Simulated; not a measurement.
## Cs: intrinsic spin Hall effect

Wanted: a Wannier model of Cs with spin–orbit coupling and its spin Hall conductivity.

Calculated with an electronic-structure code; PBE, plane waves, spinors with spin–orbit coupling; Wannier interpolation.

**1. Set-up**

Symmetry: Im-3m, No. 229, cubic system. The conventional cell has a = 6.067 Å, b = 6.067 Å, c = 6.067 Å, α = 90.00°, β = 90.00°, γ = 90.00°.

The cell is taken from the Crystallography Open Database. 

**2. SCF on spinors**

Without spin–orbit coupling the spin Hall conductivity of a non-magnetic crystal vanishes, so the run uses two-component states. It also sets the energy scale for the windows of the Wannier step. A path through the zone is solved too, as a test for the model.

input.yaml reads:

```yaml
crystal:
  lattice:
    - [-3.0335, 3.0335, 3.0335]
    - [3.0335, -3.0335, 3.0335]
    - [3.0335, 3.0335, -3.0335]
  atoms:
    - { symbol: Cs, position: [0.0, 0.0, 0.0] }
kpoints:
  mp_grid: { grid: [5, 5, 5] }
  band_path:
    path:
      - [0.0, 0.0, 0.0]
      - [0.5, -0.5, 0.5]
      - [0.0, 0.0, 0.5]
      - [0.0, 0.0, 0.0]
      - [0.25, 0.25, 0.25]
      - [0.5, -0.5, 0.5]
    npoints: 15
scf:
  occupations: { method: fermi_dirac, width: 0.05 }
  n_extra_bands: 9
  max_iter: 120
hamiltonian:
  xc: pbe
magnetization:
  noncollinear: true
  spin_orbit: true
output:
  write_bands: true
  eigenvalues: true
checkpoint:
  write: ck
```

Command:

```sh
> dft run input.yaml --threads 2 --pin off --max-ram 5120MiB --backend cpu --events-out ev --progress --plain --runs-dir out
```

Numbers of over 12 decimals in the logs are rounded to 6 here.

The program printed:

```text
scf.n_extra_bands = 9 over 9 filled bands (N_el = 9.0): the run solves 18 bands
Engine: dft, x86_64-unknown-linux-gnu
Pseudopotentials: kind: paw_fr
Pseudopotential: Cs, paw_fr, valence charge 9, recommended cutoff 420 eV (normal), Cs.paw#standard-fr
Functional definition: PBE
  parameter kappa = 0.804
  parameter beta = 0.066725
  exchange = pbe_x(kappa = kappa, mu = beta*pi^2/3)
  correlation = pbe_c(beta = beta)
non-collinear run that drives no moment, with spin-orbit: no starting moment large enough to seed its density (crystal.atoms[].spin), no starting occupations that ask for one, no magnetisation constraint and no magnetic field, so the semilocal B_xc is pinned to zero
Crystal: 1 atoms, lattice volume = 111.659 Å³
Basis set: ecut = 420 eV, 2171 PW (Γ)
Bands: 18, of which v1, the nominal top of the filled ones, is band 9 counted from 1 (8 counted from 0)
Symmetry: 48 space group operations + 48 with time reversal
Magnetic group: BNS 229.141 (UNI 1643), of the structure as read, at distance tolerance 4.8e-5 Å
k-points: 10 of 125
Projection manifold: j_resolved (fully-relativistic pseudo-atomic orbitals)
Non-local potential: Cs, projectors of the file, l = 0: 3, l = 1: 4, l = 2: 4, l = 3: 4
PAW form: soft (Blöchl's): semilocal exchange-correlation on the pseudo side does not see the compensation charge
PAW one-centre angular grid: Cs, 194 points (default); XC on 64 Gauss nodes
Initial density: superposition of atomic densities (chi_scale 0.1, normalization cell)
Initial wavefunctions: pseudopotential atomic-orbital guess
Functional: x = pbe(κ = 0.804, μ = 0.219515), c = pbe(β = 0.066725)
SCF iter   1: F=—  HF=-5675.033602 eV  |F-HF|=—  |Δ(HF+E_count)|=         —  Δρ=2.31e-3  dr2=2.07e-2  dr2_m=0.00e0 (ungated)  ethr=3.10e-3  |M|=0.00e0 ∫|m|=0.00e0 μB  |m|>n=0.0e0 m-floor=0.0e0 τ_xc=0.0e0  β_m=0.30  ⟨swp⟩=7.9  Hψ=603  notcnv=0
preconditioner: auto → none  [insulator: Δε(μ)=0.360 eV  Ē_g=2.782 eV  σ=0.050 eV  W_gap=0.69  n_scr=12 (ndim 8)  ℏωp=3.5 eV  f_vac=0.000  D(μ)=1.67/eV (n_scr^D=12)  ε∞_Penn≈2.6]
SCF iter   2: F=—  HF=-5675.029300 eV  |F-HF|=—  |Δ(HF+E_count)|=   4.30e-3  Δρ=1.23e-3  dr2=6.64e-3  dr2_m=0.00e0 (ungated)  ethr=2.30e-4  |M|=0.00e0 ∫|m|=0.00e0 μB  |m|>n=0.0e0 m-floor=0.0e0 τ_xc=0.0e0  β_m=0.49  ⟨swp⟩=2.1  Hψ=159  notcnv=0  defer=14
SCF iter   3: F=—  HF=-5675.028541 eV  |F-HF|=—  |Δ(HF+E_count)|=   7.60e-4  Δρ=4.27e-4  dr2=2.72e-4  dr2_m=0.00e0 (ungated)  ethr=7.38e-5  |M|=0.00e0 ∫|m|=0.00e0 μB  |m|>n=0.0e0 m-floor=0.0e0 τ_xc=0.0e0  β_m=0.74  ⟨swp⟩=2.0  Hψ=156  notcnv=0  defer=14
SCF iter   4: F=—  HF=-5675.028684 eV  |F-HF|=—  |Δ(HF+E_count)|=   1.43e-4  Δρ=1.49e-4  dr2=2.56e-5  dr2_m=0.00e0 (ungated)  ethr=3.02e-6  |M|=0.00e0 ∫|m|=0.00e0 μB  |m|>n=0.0e0 m-floor=0.0e0 τ_xc=0.0e0  β_m=0.71  ⟨swp⟩=2.3  Hψ=130  notcnv=0  defer=14
SCF iter   5: F=—  HF=-5675.028663 eV  |F-HF|=—  |Δ(HF+E_count)|=   2.04e-5  Δρ=2.51e-5  dr2=5.85e-7  dr2_m=0.00e0 (ungated)  ethr=2.85e-7  |M|=0.00e0 ∫|m|=0.00e0 μB  |m|>n=0.0e0 m-floor=0.0e0 τ_xc=0.0e0  β_m=0.86  ⟨swp⟩=2.7  Hψ=129  notcnv=0  defer=14
SCF iter   6: F=-5675.028663 eV  HF=-5675.028663 eV  |F-HF|=4.82e-10  |Δ(HF+E_count)|=   1.36e-7  Δρ=1.26e-6  dr2=1.34e-9  dr2_m=0.00e0 (ungated)  ethr=1.11e-9  |M|=0.00e0 ∫|m|=0.00e0 μB  |m|>n=0.0e0 m-floor=0.0e0 τ_xc=0.0e0  ⟨swp⟩=6.9  Hψ=415  notcnv=0
SCF 1 converged in 6 iterations: F = -5675.028663 eV  dr2 = 1.34e-9
  greatest PAW one-centre occupation: 0.930 electrons in one spin orbital (limit 2), on the Cs atom at site 0 (counted from 0), in its partial waves of l = 0
NSCF: frozen V_eff on 76 k-points
SCF converged after 6 iterations
Magnetization: |M| = 0.0000 μB,  M = (+0.0000, +0.0000, +0.0000) μB
Absolute magnetization: 0.0000 μB (∫|m|)
  site 0: m = (+0.0000, +0.0000, +0.0000) μB, |m| = 0.0000 μB  (R = 2.17 Å)
Free energy (F): -5675.028663 eV
Harris-Foulkes:  -5675.028663 eV  (|F-HF|=4.82e-10)
Internal energy: -5675.016356 eV  (E = F + TS)
E sigma→0 (E₀):  -5675.022509 eV
Entropy (-TS):   -0.012307 eV (-12.307 meV/atom)
Fermi energy:    2.407224 eV
--- Per-component energies (eV) ---
  E_band       = -91.106542
  E_kinetic    = 140.978607
  E_local      = -388.450862  (includes V_loc(G=0)·N_el)
  E_nonlocal   = 30.155709
  E_hartree    = 135.923224
  E_xc         = -172.888791
  E_vxc        = -124.552146  (∫ρ·V_xc dr)
  E_paw        = -5070.915765  (= ΣΔE_a)
  E_vpaw       = -21.084286  (= ΣTr[D̂ρ^β])
  E_aug_tail   = -0.000001  (compensation charges beyond the density's cutoff)
  E_ewald      = -349.818476
  E_smearing   = -0.012307  (= −TS)
  E_closure    = -0.000000  (closes the sum)
  Σ components = -5675.028663   (vs F -5675.028663, Δ=0.00e0)
--- Band table (eV; the first three rows and the last of 10) ---
  k-point 0: bands = [... 5 lower, -7.7159, -7.7159, -7.7159, 0.6480, 0.6480, 4.8507, 4.8507, 4.8507, ... 5 higher]
  k-point 1: bands = [... 5 lower, -7.7614, -7.7250, -7.7250, 1.0861, 1.0861, 4.3377, 4.3377, 4.4796, ... 5 higher]
  k-point 2: bands = [... 5 lower, -7.8311, -7.7392, -7.7392, 2.0905, 2.0905, 3.4552, 3.4552, 4.0560, ... 5 higher]
  k-point 9: bands = [... 5 lower, -7.8334, -7.8260, -7.8260, 2.9159, 2.9159, 3.1247, 3.1247, 4.9244, ... 5 higher]
```

The job ended after 20 s (2 threads of AMD EPYC 7R43, shared host; peak memory 0.46 GiB; 37 s of CPU time).

Reading the cycles: dr2 is the Hartree energy of the density residual (eV), the measure of convergence; HF is the Harris–Foulkes estimate of the energy, which meets the free energy F at convergence.

Read from the output:

| Quantity | Value |
| --- | --- |
| Fermi energy | 2.407 eV |

The electronic bands at the labelled points (eV, zero at the Fermi level; # counts the bands kept):

```csv
point,#1,#2,#3,#4,#5,#6,#7,#8
Γ,-1.76,-1.76,2.44,2.44,2.44,2.44,2.49,2.49
0.53 of the way,-0.36,-0.36,1.36,1.36,2.19,2.19,2.26,2.26
H,0.57,0.57,0.57,0.57,2.81,2.81,3.11,3.11
0.47 of the way,0.58,0.58,0.69,0.69,1.96,1.96,2.22,2.22
N,-0.03,-0.03,0.84,0.84,1.59,1.59,3.19,3.19
0.47 of the way,-1.01,-1.01,1.60,1.60,1.90,1.90,3.20,3.20
Γ,-1.76,-1.76,2.44,2.44,2.44,2.44,2.49,2.49
0.47 of the way,-0.90,-0.90,1.61,1.61,1.63,1.63,3.37,3.37
P,0.86,0.86,0.99,0.99,0.99,0.99,2.41,2.41
0.47 of the way,0.77,0.77,0.85,0.85,0.96,0.96,3.22,3.22
H,0.57,0.57,0.57,0.57,2.81,2.81,3.11,3.11
```

The electronic bands as a text plot (rows in eV, shown from -1.8 to 2.6 only):

```
    2.5 |****     **    **   *         *****        **         *
    2.3 | ****  **        *            **  *
    2.1 |    ****        * **        **     *                 *
    2.0 |                 ***       **       *               *
    1.8 |     *              *    **          *
    1.6 |      *              ****  *
    1.4 |       *                              **           *
    1.2 |        *                **             **
    1.0 |                                         ****    **
    0.9 |         *          *****                  ********
    0.7 |          **   *****                      *      ******
    0.5 |          ******  *                                   **
    0.3 |         *         *
    0.1 |                    *                    *
    0.0 |        *            ***
   -0.2 |                        *               *
   -0.4 |       *                 *             *
   -0.6 |      *                   *           *
   -0.8 |
   -0.9 |     *                     *
   -1.1 |    *                                *
   -1.3 |   *                        *       *
   -1.5 |  *                          *     *
   -1.7 |**                            *****
         Γ            H         N        Γ           P          H
```

The run, held to time reversal, converged; its Fermi energy lies at 2.41 eV on this program's zero.

**3. Wannier functions**

Hall sums need up to millions of k-points, far too many to solve directly. Wannier functions carry the Hamiltonian from a coarse mesh to any point. States in the frozen window are kept exactly on the mesh, and the wide outer window gives the s and p orbitals states to project on.

Trial orbitals: Cs 6s and Cs 6p (8 spinor functions). The windows are counted from the Fermi energy of the run before: outer to 16.0 eV above it, frozen to 1.7 eV.

input.yaml, the sections that differ from step 2:

```yaml
kpoints:
  mp_grid: { grid: [5, 5, 5] }
checkpoint:
  read: ck
output:
  wannier:
    kmesh: [3, 3, 3]
    projections: [{ species: Cs, l: s, shell: 6 }, { species: Cs, l: p, shell: 6 }]
    seedname: w
    disentanglement:
      window: [0.5, 18.41]
      frozen_window: [0.5, 4.14]
      conv_tol: 1.0e-07
      mix: 0.5
    minimise: true
    conv_tol: 1.0e-05
    max_iter: 1500
    write_tb: true
# crystal, scf, hamiltonian, magnetization: as in step 2
```

The program printed:

```text
Cs: the file doesn't list 6p, so it is added from the neutral free atom; the dataset's partial waves leave at most 4.1e-4 of an orbital's norm unspanned inside its sphere
[...]
Crystal: 1 atoms, lattice volume = 111.659 Å³
Basis set: ecut = 420 eV, 2171 PW (Γ)
Bands: 18, of which v1, the nominal top of the filled ones, is band 9 counted from 1 (8 counted from 0)
Symmetry: 48 space group operations + 48 with time reversal
[...]
k-points: 10 of 125
Projection manifold: j_resolved (fully-relativistic pseudo-atomic orbitals)
[...]
Stability of the state it starts from, as read at its close in the noncollinear treatment: not read negative (Ritz values of 1 − χ₀K, real part plus size of imaginary part, from 0.83 to 1.5, by its mixing steps under the symmetry group of the SCF that read it)
[...]
iter 1 solved again at ethr=5.59e-8 eV; its pass at ethr=3.10e-3 eV (dr2=5.03e-6 eV) is discarded
[...]
SCF iter   2: F=-5675.028663 eV  HF=-5675.028663 eV  |F-HF|=2.99e-10  |Δ(HF+E_count)|=   1.83e-9  Δρ=8.69e-7  dr2=6.30e-10  dr2_m=0.00e0 (ungated)  ethr=1.37e-11  |M|=0.00e0 ∫|m|=0.00e0 μB  |m|>n=0.0e0 m-floor=0.0e0 τ_xc=0.0e0  ⟨swp⟩=6.5  Hψ=368  notcnv=0
SCF 1 converged in 2 iterations: F = -5675.028663 eV  dr2 = 6.30e-10
[...]
NSCF: frozen V_eff on 7 k-points
the Wannier pass solved 7 of the 27 points of its mesh, and has the states at the others by symmetry: states obtained by the crystal's operations at points that were solved too leave a residual of 1.03e-13 eV (read by the count's bands and the next), within 5.56e-6 eV
[...]
SCF converged after 2 iterations
Magnetization: |M| = 0.0000 μB,  M = (+0.0000, +0.0000, +0.0000) μB
Absolute magnetization: 0.0000 μB (∫|m|)
  site 0: m = (+0.0000, +0.0000, +0.0000) μB, |m| = 0.0000 μB  (R = 2.17 Å)
Free energy (F): -5675.028663 eV
[...]
Internal energy: -5675.016356 eV  (E = F + TS)
E sigma→0 (E₀):  -5675.022509 eV
Entropy (-TS):   -0.012307 eV (-12.307 meV/atom)
Fermi energy:    2.407227 eV
[...]
--- Band table (eV; the first three rows and the last of 10) ---
  k-point 0: bands = [... 5 lower, -7.7159, -7.7159, -7.7159, 0.6480, 0.6480, 4.8507, 4.8507, 4.8507, ... 5 higher]
  k-point 1: bands = [... 5 lower, -7.7614, -7.7250, -7.7250, 1.0861, 1.0861, 4.3377, 4.3377, 4.4796, ... 5 higher]
  k-point 2: bands = [... 5 lower, -7.8311, -7.7392, -7.7392, 2.0905, 2.0905, 3.4552, 3.4552, 4.0560, ... 5 higher]
  k-point 9: bands = [... 5 lower, -7.8334, -7.8260, -7.8260, 2.9159, 2.9159, 3.1247, 3.1247, 4.9244, ... 5 higher]
Wannier search: line search 1 of at most 1500: gauge-dependent spread (as the search counts it) 60.2963903 Å², largest recent change 9.4e0 Å² and fall left 6.3e1 Å² against conv_tol 1.0e-5 Å², 0 stops escaped
WARN: <dir> by an estimate from the overlaps, the levels of the selected subspace lie 0.219 eV from the frozen bands on average, midway between mesh points. Up to 0.02 eV counts as a good interpolation. More projections, another frozen window or a finer output.wannier.kmesh can bring them closer
WARN: <dir> 16 periodic images of 16 elements of H(R) lie 4.88e-4 to 1.95e-3 Å beyond their element's nearest image, near the 9.77e-4 Å window within which an element is shared among its images; whether they share it moves the interpolated H(k) by 1.3e-1 eV (Frobenius norm, root mean square over the Brillouin zone); at the model's own mesh points H(k) does not change
```

Elapsed: 86 s, on 2 threads; peak memory 0.63 GiB.

Numbers from this step:

* gauge-invariant spread: 31.74 Å²
* total spread: 41.23 Å²
* line searches of the spread: 27
* subspace iterations: 59
* mean miss of frozen states between mesh points: 0.2189 eV

**4. Results**

* Hall conductivities: none obtained

No Hall value is taken from this chain: it ended before the sums over the zone.

[Logs and program files are shortened in this print: banners, set-up blocks, solver, clock and traceback lines can be left out without a mark of their own.]

[Logs are printed without paths, hosts, clocks, repeated set-up lines and the standing remarks that a program may print on its own settings, such as how far it seeks lower states.]

[Hosts, paths, dates, database ids (printed as entryN), source tags and the programs' standing remarks are cut or masked in the printed files.]

[Where a cell is said to come from a database of computed structures, the database is the Materials Project.]

[Lattice constants of own cells that a recipe calls measured were typed without a cited source.]
